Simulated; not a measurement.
## BaZrO3: what the settings do to the optical spectrum

Settings are changed, step by step, from a base run on BaZrO3.

Method: DFT, PBEsol, plane-wave PAW, default files, scalar-relativistic, independent-particle optical response without local fields.

Report form: the programs' logs are mostly left out.

**1. Starting point**

Symmetry: Pm-3m, No. 221, cubic system. Conventional cell: a = 4.191 Å, b = 4.191 Å, c = 4.191 Å, α = 90.00°, β = 90.00°, γ = 90.00°. Ba has 12 O at 2.96 Å nearest. Zr has 6 O at 2.10 Å nearest. Nearest to O lie 2 Zr at 2.10 Å and 4 Ba at 2.96 Å. Farther neighbours and most contacts between anions are not listed.

**2. Spectrum**

With the density converged, the vertical transitions are summed over the zone.

The input, input.yaml:

```yaml
crystal:
  lattice:
    - [4.19134, 0.0, 0.0]
    - [0.0, 4.19134, 0.0]
    - [0.0, 0.0, 4.19134]
  atoms:
    - { symbol: Ba, position: [0.0, 0.0, 0.0] }
    - { symbol: Zr, position: [0.5, 0.5, 0.5] }
    - { symbol: O, position: [0.5, 0.5, 0.0] }
    - { symbol: O, position: [0.5, 0.0, 0.5] }
    - { symbol: O, position: [0.0, 0.5, 0.5] }
kpoints:
  mp_grid: { grid: [6, 6, 6] }
scf:
  occupations: { method: fixed }
hamiltonian:
  xc: pbesol
  pseudopotentials: { kind: paw }
output:
  optics:
    e_range: [0, 14]
    de: 0.05
    sigma: 0.1
    nscf_kmesh: { grid: [6, 6, 6] }
    bands: { spectra_wanted_up_to: 14 }
```

The run is started by

```bash
> dft run input.yaml --threads 4 --pin off --max-ram 8192MiB --backend cpu --events-out ev --progress --plain --runs-dir out
```

Elapsed: 24 s, on 4 threads of AMD EPYC (Zen 3), shared host; peak memory 0.82 GiB; 87 s of CPU time.

Numbers from this step:

| Quantity | Value |
| --- | --- |
| electronic dielectric constant ε∞, mean over x, y and z (by symmetry where fewer were run) | 5.090 |
| absorption onset, first axis (α over 10⁴ cm⁻¹, or the direct gap if that lies higher) | 3.408 eV |
| main peak of Im epsilon, first axis | 6.241 eV |
| photocurrent from vertical transitions in a film 500 nm thick on a perfect mirror (two passes), AM1.5G, no front reflection, all carriers collected | 0.5846 mA/cm² |
| least direct gap on the mesh | 3.351 eV |
| bands summed | 47 |
| spectra valid up to | 17.23 eV |
| program's estimate of the k-sum error in Im epsilon | 0.21 % |
| electrons in the f-sum | 26.04 |

The Im ε, any direction has structure finer than the step of the table below, so its rows give means over 0.5 eV, whole bins alone (the curve runs from 0 to 14 eV). Peaks (eV: height): 6.25: 9.68, 7.95: 7.69, 9.40: 7.15.

Table of Im ε, any direction by photon energy; means over each step:

| photon energy (eV) | Im ε, any direction |
| --- | --- |
| 3.0 | 5.8e-4 |
| 3.5 | 0.287 |
| 4.0 | 1.13 |
| 4.5 | 2.54 |
| 5.0 | 3.79 |
| 5.5 | 5.10 |
| 6.0 | 7.30 |
| 6.5 | 6.43 |
| 7.0 | 2.91 |
| 7.5 | 4.06 |
| 8.0 | 6.95 |
| 8.5 | 4.61 |
| 9.0 | 5.00 |
| 9.5 | 6.84 |
| 10.0 | 5.64 |
| 10.5 | 4.04 |
| 11.0 | 2.69 |
| 11.5 | 2.11 |
| 12.0 | 1.33 |
| 12.5 | 1.20 |
| 13.0 | 0.986 |
| 13.5 | 0.896 |

**3. Scissors of 0.4 eV**

The gap is opened by hand; the transitions move up and the static response falls.

Changes to input.yaml since step 2:

```diff
@@ -23,2 +23,3 @@
     sigma: 0.1
+    scissors: 0.4
     nscf_kmesh: { grid: [6, 6, 6] }
```

Run time: 24 s. Hardware: 4 threads; peak memory 0.8 GiB; 85 s of CPU time.

Numbers from this step:

* electronic dielectric constant ε∞, mean over x, y and z (by symmetry where fewer were run): 4.894
* absorption onset, first axis (α over 10⁴ cm⁻¹, or the direct gap if that lies higher): 3.796 eV
* main peak of Im epsilon, first axis: 6.641 eV
* least direct gap on the mesh: 3.751 eV
* bands summed: 46
* spectra valid up to: 17.42 eV
* program's estimate of the k-sum error in Im epsilon: 0.22 %
* electrons in the f-sum: 25.54

The Im ε has structure finer than the step of the table below, so its rows give means over 0.5 eV, whole bins alone (the curve runs from 0 to 14 eV). Peaks (eV: height): base run 6.25: 9.68, 7.95: 7.69, 9.40: 7.15; scissors of 0.4 eV 6.65: 9.68, 8.35: 7.69, 9.80: 7.15.

The runs together. Table of Im ε by photon energy; means over each step:

| photon energy (eV) | base run | scissors of 0.4 eV |
| --- | --- | --- |
| 3.0 | 5.8e-4 | 0 |
| 3.5 | 0.287 | 0.00757 |
| 4.0 | 1.13 | 0.426 |
| 4.5 | 2.54 | 1.38 |
| 5.0 | 3.79 | 2.82 |
| 5.5 | 5.10 | 4.04 |
| 6.0 | 7.30 | 5.34 |
| 6.5 | 6.43 | 8.01 |
| 7.0 | 2.91 | 5.22 |
| 7.5 | 4.06 | 2.86 |
| 8.0 | 6.95 | 4.77 |
| 8.5 | 4.61 | 6.63 |
| 9.0 | 5.00 | 4.50 |
| 9.5 | 6.84 | 5.48 |
| 10.0 | 5.64 | 6.72 |
| 10.5 | 4.04 | 5.35 |
| 11.0 | 2.69 | 3.68 |
| 11.5 | 2.11 | 2.56 |
| 12.0 | 1.33 | 1.96 |
| 12.5 | 1.20 | 1.23 |
| 13.0 | 0.986 | 1.18 |
| 13.5 | 0.896 | 0.920 |

ε∞ goes from 5.09 to 4.89, the least direct gap goes from 3.35 to 3.75 eV, the onset goes from 3.41 to 3.80 eV and the main peak goes from 6.24 to 6.64 eV, at about the same cost.

**4. Scissors of 0.8 eV**

Changes to input.yaml since step 3:

```diff
@@ -23,3 +23,3 @@
     sigma: 0.1
-    scissors: 0.4
+    scissors: 0.8
     nscf_kmesh: { grid: [6, 6, 6] }
```

Run time: 24 s. Hardware: 4 threads; peak memory 0.79 GiB; 86 s of CPU time.

Numbers from this step:

| Quantity | Value |
| --- | --- |
| electronic dielectric constant ε∞, mean over x, y and z (by symmetry where fewer were run) | 4.719 |
| absorption onset, first axis (α over 10⁴ cm⁻¹, or the direct gap if that lies higher) | 4.186 eV |
| main peak of Im epsilon, first axis | 7.041 eV |
| least direct gap on the mesh | 4.151 eV |
| bands summed | 45 |
| spectra valid up to | 17.32 eV |
| program's estimate of the k-sum error in Im epsilon | 0.24 % |
| electrons in the f-sum | 24.97 |

The runs together. Im ε against photon energy; read off at these points:

| photon energy (eV) | base run | scissors of 0.8 eV |
| --- | --- | --- |
| 3.000 | 0 | 0 |
| 3.250 | 0.00809 | 0 |
| 3.500 | 0.285 | 0 |
| 3.750 | 0.633 | 0 |
| 4.000 | 1.17 | 0.00151 |
| 4.250 | 1.76 | 0.213 |
| 4.500 | 2.56 | 0.556 |
| 4.750 | 3.21 | 1.08 |
| 5.000 | 3.79 | 1.54 |
| 5.250 | 4.39 | 2.43 |
| 5.500 | 5.22 | 3.07 |
| 5.750 | 5.62 | 3.68 |
| 6.000 | 6.86 | 4.26 |
| 6.250 | 9.68 | 5.10 |
| 6.500 | 6.27 | 5.51 |
| 6.750 | 3.45 | 6.35 |
| 7.000 | 2.76 | 9.55 |
| 7.050 | 2.75 | 9.68 |
| 7.250 | 2.88 | 7.07 |
| 7.500 | 3.83 | 3.78 |
| 7.750 | 6.10 | 2.82 |
| 7.950 | 7.69 | 2.79 |
| 8.000 | 7.68 | 2.82 |
| 8.250 | 5.47 | 3.56 |
| 8.500 | 4.49 | 5.58 |
| 8.750 | 4.44 | 7.69 |
| 9.000 | 4.69 | 6.10 |
| 9.250 | 6.45 | 4.37 |
| 9.400 | 7.15 | 4.69 |
| 9.500 | 6.94 | 4.50 |
| 9.750 | 6.36 | 4.49 |
| 10.000 | 5.52 | 6.07 |
| 10.250 | 4.98 | 7.05 |
| 10.500 | 4.09 | 6.51 |
| 10.750 | 3.13 | 5.61 |
| 11.000 | 2.60 | 5.19 |
| 11.250 | 2.45 | 4.30 |
| 11.500 | 2.14 | 3.24 |
| 11.750 | 1.75 | 2.68 |
| 12.000 | 1.26 | 2.51 |
| 12.250 | 1.14 | 2.24 |
| 12.500 | 1.24 | 1.80 |
| 12.750 | 1.08 | 1.34 |
| 13.000 | 1.04 | 1.13 |
| 13.250 | 0.735 | 1.21 |
| 13.500 | 0.921 | 1.13 |
| 13.750 | 1.01 | 1.06 |
| 14.000 | 1.06 | 0.783 |

ε∞ goes from 5.09 to 4.72, the least direct gap goes from 3.35 to 4.15 eV, the onset goes from 3.41 to 4.19 eV and the main peak goes from 6.24 to 7.04 eV, at about the same cost.

**5. Scissors of 1.2 eV**

Changes to input.yaml since step 4:

```diff
@@ -23,3 +23,3 @@
     sigma: 0.1
-    scissors: 0.8
+    scissors: 1.2
     nscf_kmesh: { grid: [6, 6, 6] }
```

Elapsed: 26 s, on 4 threads; peak memory 0.79 GiB.

This step gave:

```
electronic dielectric constant ε∞, mean over x, y and z (by symmetry where fewer were run) : 4.561
absorption onset, first axis (α over 10⁴ cm⁻¹, or the direct gap if that lies higher)      : 4.578 eV
main peak of Im epsilon, first axis                                                        : 7.441 eV
least direct gap on the mesh                                                               : 4.551 eV
bands summed                                                                               : 44
spectra valid up to                                                                        : 16.71 eV
program's estimate of the k-sum error in Im epsilon                                        : 0.25 %
electrons in the f-sum                                                                     : 24.35
```

The Im ε has structure finer than the step of the table below, so its rows give means over 0.5 eV, whole bins alone (the curve runs from 0 to 14 eV). Peaks (eV: height): base run 6.25: 9.68, 7.95: 7.69, 9.40: 7.15; scissors of 1.2 eV 7.45: 9.68, 9.15: 7.69, 10.60: 7.15.

The runs together. Table of Im ε by photon energy; means over each step:

| photon energy (eV) | base run | scissors of 1.2 eV |
| --- | --- | --- |
| 3.0 | 5.8e-4 | 0 |
| 3.5 | 0.287 | 0 |
| 4.0 | 1.13 | 0 |
| 4.5 | 2.54 | 0.0926 |
| 5.0 | 3.79 | 0.764 |
| 5.5 | 5.10 | 1.93 |
| 6.0 | 7.30 | 3.32 |
| 6.5 | 6.43 | 4.59 |
| 7.0 | 2.91 | 5.91 |
| 7.5 | 4.06 | 8.26 |
| 8.0 | 6.95 | 3.53 |
| 8.5 | 4.61 | 3.15 |
| 9.0 | 5.00 | 6.34 |
| 9.5 | 6.84 | 5.41 |
| 10.0 | 5.64 | 4.55 |
| 10.5 | 4.04 | 6.46 |
| 11.0 | 2.69 | 6.17 |
| 11.5 | 2.11 | 4.79 |
| 12.0 | 1.33 | 3.05 |
| 12.5 | 1.20 | 2.37 |
| 13.0 | 0.986 | 1.62 |
| 13.5 | 0.896 | 1.18 |

ε∞ goes from 5.09 to 4.56, the least direct gap goes from 3.35 to 4.55 eV, the onset goes from 3.41 to 4.58 eV and the main peak goes from 6.24 to 7.44 eV, at about the same cost.

**6. Scissors of 1.6 eV**

Changes to input.yaml since step 5:

```diff
@@ -23,3 +23,3 @@
     sigma: 0.1
-    scissors: 1.2
+    scissors: 1.6
     nscf_kmesh: { grid: [6, 6, 6] }
```

It took 26 s on 4 threads; peak memory 0.79 GiB; 90 s of CPU time.

Numbers from this step:

| Item | Value |
| --- | --- |
| electronic dielectric constant ε∞, mean over x, y and z (by symmetry where fewer were run) | 4.419 |
| absorption onset, first axis (α over 10⁴ cm⁻¹, or the direct gap if that lies higher) | 4.971 eV |
| main peak of Im epsilon, first axis | 7.841 eV |
| least direct gap on the mesh | 4.951 eV |
| spectra valid up to | 17.11 eV |

The Im ε has structure finer than the step of the table below, so its rows give means over 0.5 eV, whole bins alone (the curve runs from 0 to 14 eV). Peaks (eV: height): base run 6.25: 9.68, 7.95: 7.69, 9.40: 7.15; scissors of 1.6 eV 7.85: 9.68, 9.55: 7.69, 11.00: 7.15.

The runs together. Im ε against photon energy; means over each step:

| photon energy (eV) | base run | scissors of 1.6 eV |
| --- | --- | --- |
| 3.0 | 5.8e-4 | 0 |
| 3.5 | 0.287 | 0 |
| 4.0 | 1.13 | 0 |
| 4.5 | 2.54 | 1.1e-5 |
| 5.0 | 3.79 | 0.176 |
| 5.5 | 5.10 | 0.934 |
| 6.0 | 7.30 | 2.24 |
| 6.5 | 6.43 | 3.56 |
| 7.0 | 2.91 | 4.85 |
| 7.5 | 4.06 | 6.51 |
| 8.0 | 6.95 | 7.57 |
| 8.5 | 4.61 | 3.11 |
| 9.0 | 5.00 | 3.51 |
| 9.5 | 6.84 | 6.85 |
| 10.0 | 5.64 | 4.93 |
| 10.5 | 4.04 | 4.69 |
| 11.0 | 2.69 | 6.75 |
| 11.5 | 2.11 | 5.90 |
| 12.0 | 1.33 | 4.42 |
| 12.5 | 1.20 | 2.84 |
| 13.0 | 0.986 | 2.25 |
| 13.5 | 0.896 | 1.47 |

ε∞ goes from 5.09 to 4.42, the least direct gap goes from 3.35 to 4.95 eV, the onset goes from 3.41 to 4.97 eV and the main peak goes from 6.24 to 7.84 eV, at about the same cost.

**7. Scissors of 2 eV**

Changes to input.yaml since step 6:

```diff
@@ -23,3 +23,3 @@
     sigma: 0.1
-    scissors: 1.6
+    scissors: 2.0
     nscf_kmesh: { grid: [6, 6, 6] }
```

Run time: 25 s. Hardware: 4 threads; peak memory 0.78 GiB; 86 s of CPU time.

Read-outs, printed or worked out from the files:

* electronic dielectric constant ε∞, mean over x, y and z (by symmetry where fewer were run): 4.290
* absorption onset, first axis (α over 10⁴ cm⁻¹, or the direct gap if that lies higher): 5.365 eV
* main peak of Im epsilon, first axis: 8.240 eV
* least direct gap on the mesh: 5.351 eV
* bands summed: 43
* spectra valid up to: 17.26 eV
* program's estimate of the k-sum error in Im epsilon: 0.31 %
* electrons in the f-sum: 23.72

The Im ε has structure finer than the step of the table below, so its rows give means over 0.5 eV, whole bins alone (the curve runs from 0 to 14 eV). Peaks (eV: height): base run 6.25: 9.68, 7.95: 7.69, 9.40: 7.15; scissors of 2 eV 8.25: 9.68, 9.95: 7.68, 11.40: 7.15.

The runs together. The Im ε by photon energy; means over each step:

| photon energy (eV) | base run | scissors of 2 eV |
| --- | --- | --- |
| 3.0 | 5.8e-4 | 0 |
| 3.5 | 0.287 | 0 |
| 4.0 | 1.13 | 0 |
| 4.5 | 2.54 | 0 |
| 5.0 | 3.79 | 5.8e-4 |
| 5.5 | 5.10 | 0.287 |
| 6.0 | 7.30 | 1.13 |
| 6.5 | 6.43 | 2.54 |
| 7.0 | 2.91 | 3.79 |
| 7.5 | 4.06 | 5.11 |
| 8.0 | 6.95 | 7.30 |
| 8.5 | 4.61 | 6.44 |
| 9.0 | 5.00 | 2.91 |
| 9.5 | 6.84 | 4.07 |
| 10.0 | 5.64 | 6.94 |
| 10.5 | 4.04 | 4.61 |
| 11.0 | 2.69 | 5.00 |
| 11.5 | 2.11 | 6.84 |
| 12.0 | 1.33 | 5.64 |
| 12.5 | 1.20 | 4.04 |
| 13.0 | 0.986 | 2.69 |
| 13.5 | 0.896 | 2.11 |

ε∞ goes from 5.09 to 4.29, the least direct gap goes from 3.35 to 5.35 eV, the onset goes from 3.41 to 5.36 eV and the main peak goes from 6.24 to 8.24 eV, at about the same cost.

**8. Runs side by side**

Times are for 4 threads of AMD EPYC (Zen 3), shared host. The series side by side:

| no. | run | least direct gap on the mesh (eV) | absorption onset, first axis (α over 10⁴ cm⁻¹, or the direct gap if that lies higher) (eV) | electronic dielectric constant ε∞, mean over x, y and z (by symmetry where fewer were run) | main peak of Im epsilon, first axis (eV) | time | memory (GiB) |
| --- | --- | --- | --- | --- | --- | --- | --- |
| 1 | spectrum | 3.351 | 3.408 | 5.090 | 6.241 | 24 s | 0.82 |
| 2 | scissors of 0.4 eV | 3.751 | 3.796 | 4.894 | 6.641 | 24 s | 0.80 |
| 3 | scissors of 0.8 eV | 4.151 | 4.186 | 4.719 | 7.041 | 24 s | 0.79 |
| 4 | scissors of 1.2 eV | 4.551 | 4.578 | 4.561 | 7.441 | 26 s | 0.79 |
| 5 | scissors of 1.6 eV | 4.951 | 4.971 | 4.419 | 7.841 | 26 s | 0.79 |
| 6 | scissors of 2 eV | 5.351 | 5.365 | 4.290 | 8.240 | 25 s | 0.78 |

**9. Outcome**

| Property | Result |
| --- | --- |
| electronic dielectric constant ε∞, mean over x, y and z (by symmetry where fewer were run) (independent particles) | 5.09 |
| absorption onset, first axis (α over 10⁴ cm⁻¹, or the direct gap if that lies higher) | 3.41 eV |
| main peak of Im epsilon, first axis | 6.24 eV |
| photocurrent from vertical transitions in a film 500 nm thick on a perfect mirror (two passes), AM1.5G, no front reflection, all carriers collected | 0.585 mA/cm² |

In words: ε∞ moves most in “scissors of 2 eV” (-16 %), “scissors of 1.6 eV” (-13 %) and “scissors of 1.2 eV” (-10 %). The absorption coefficient passes 10⁴ cm⁻¹ at 3.41 eV, in the ultraviolet, so the visible is passed. Across the runs of step 8 the least direct gap on the mesh runs from 3.35 eV (spectrum) to 5.35 eV (scissors of 2 eV). Excitons and phonon-assisted transitions are missing, and so are local fields; PBEsol gaps are as a rule too small, which pulls the onset down and ε∞ up. In the base run ε includes the program's bounded estimate of what the bands above those summed add. Spin-orbit coupling is left out although heavy atoms are present.

[Logs are printed without paths, hosts, clocks, repeated set-up lines and the standing remarks that a program may print on its own settings, such as how far it seeks lower states.]

[Hosts, paths, dates, database ids (printed as entryN), source tags and the programs' standing remarks are cut or masked in the printed files.]
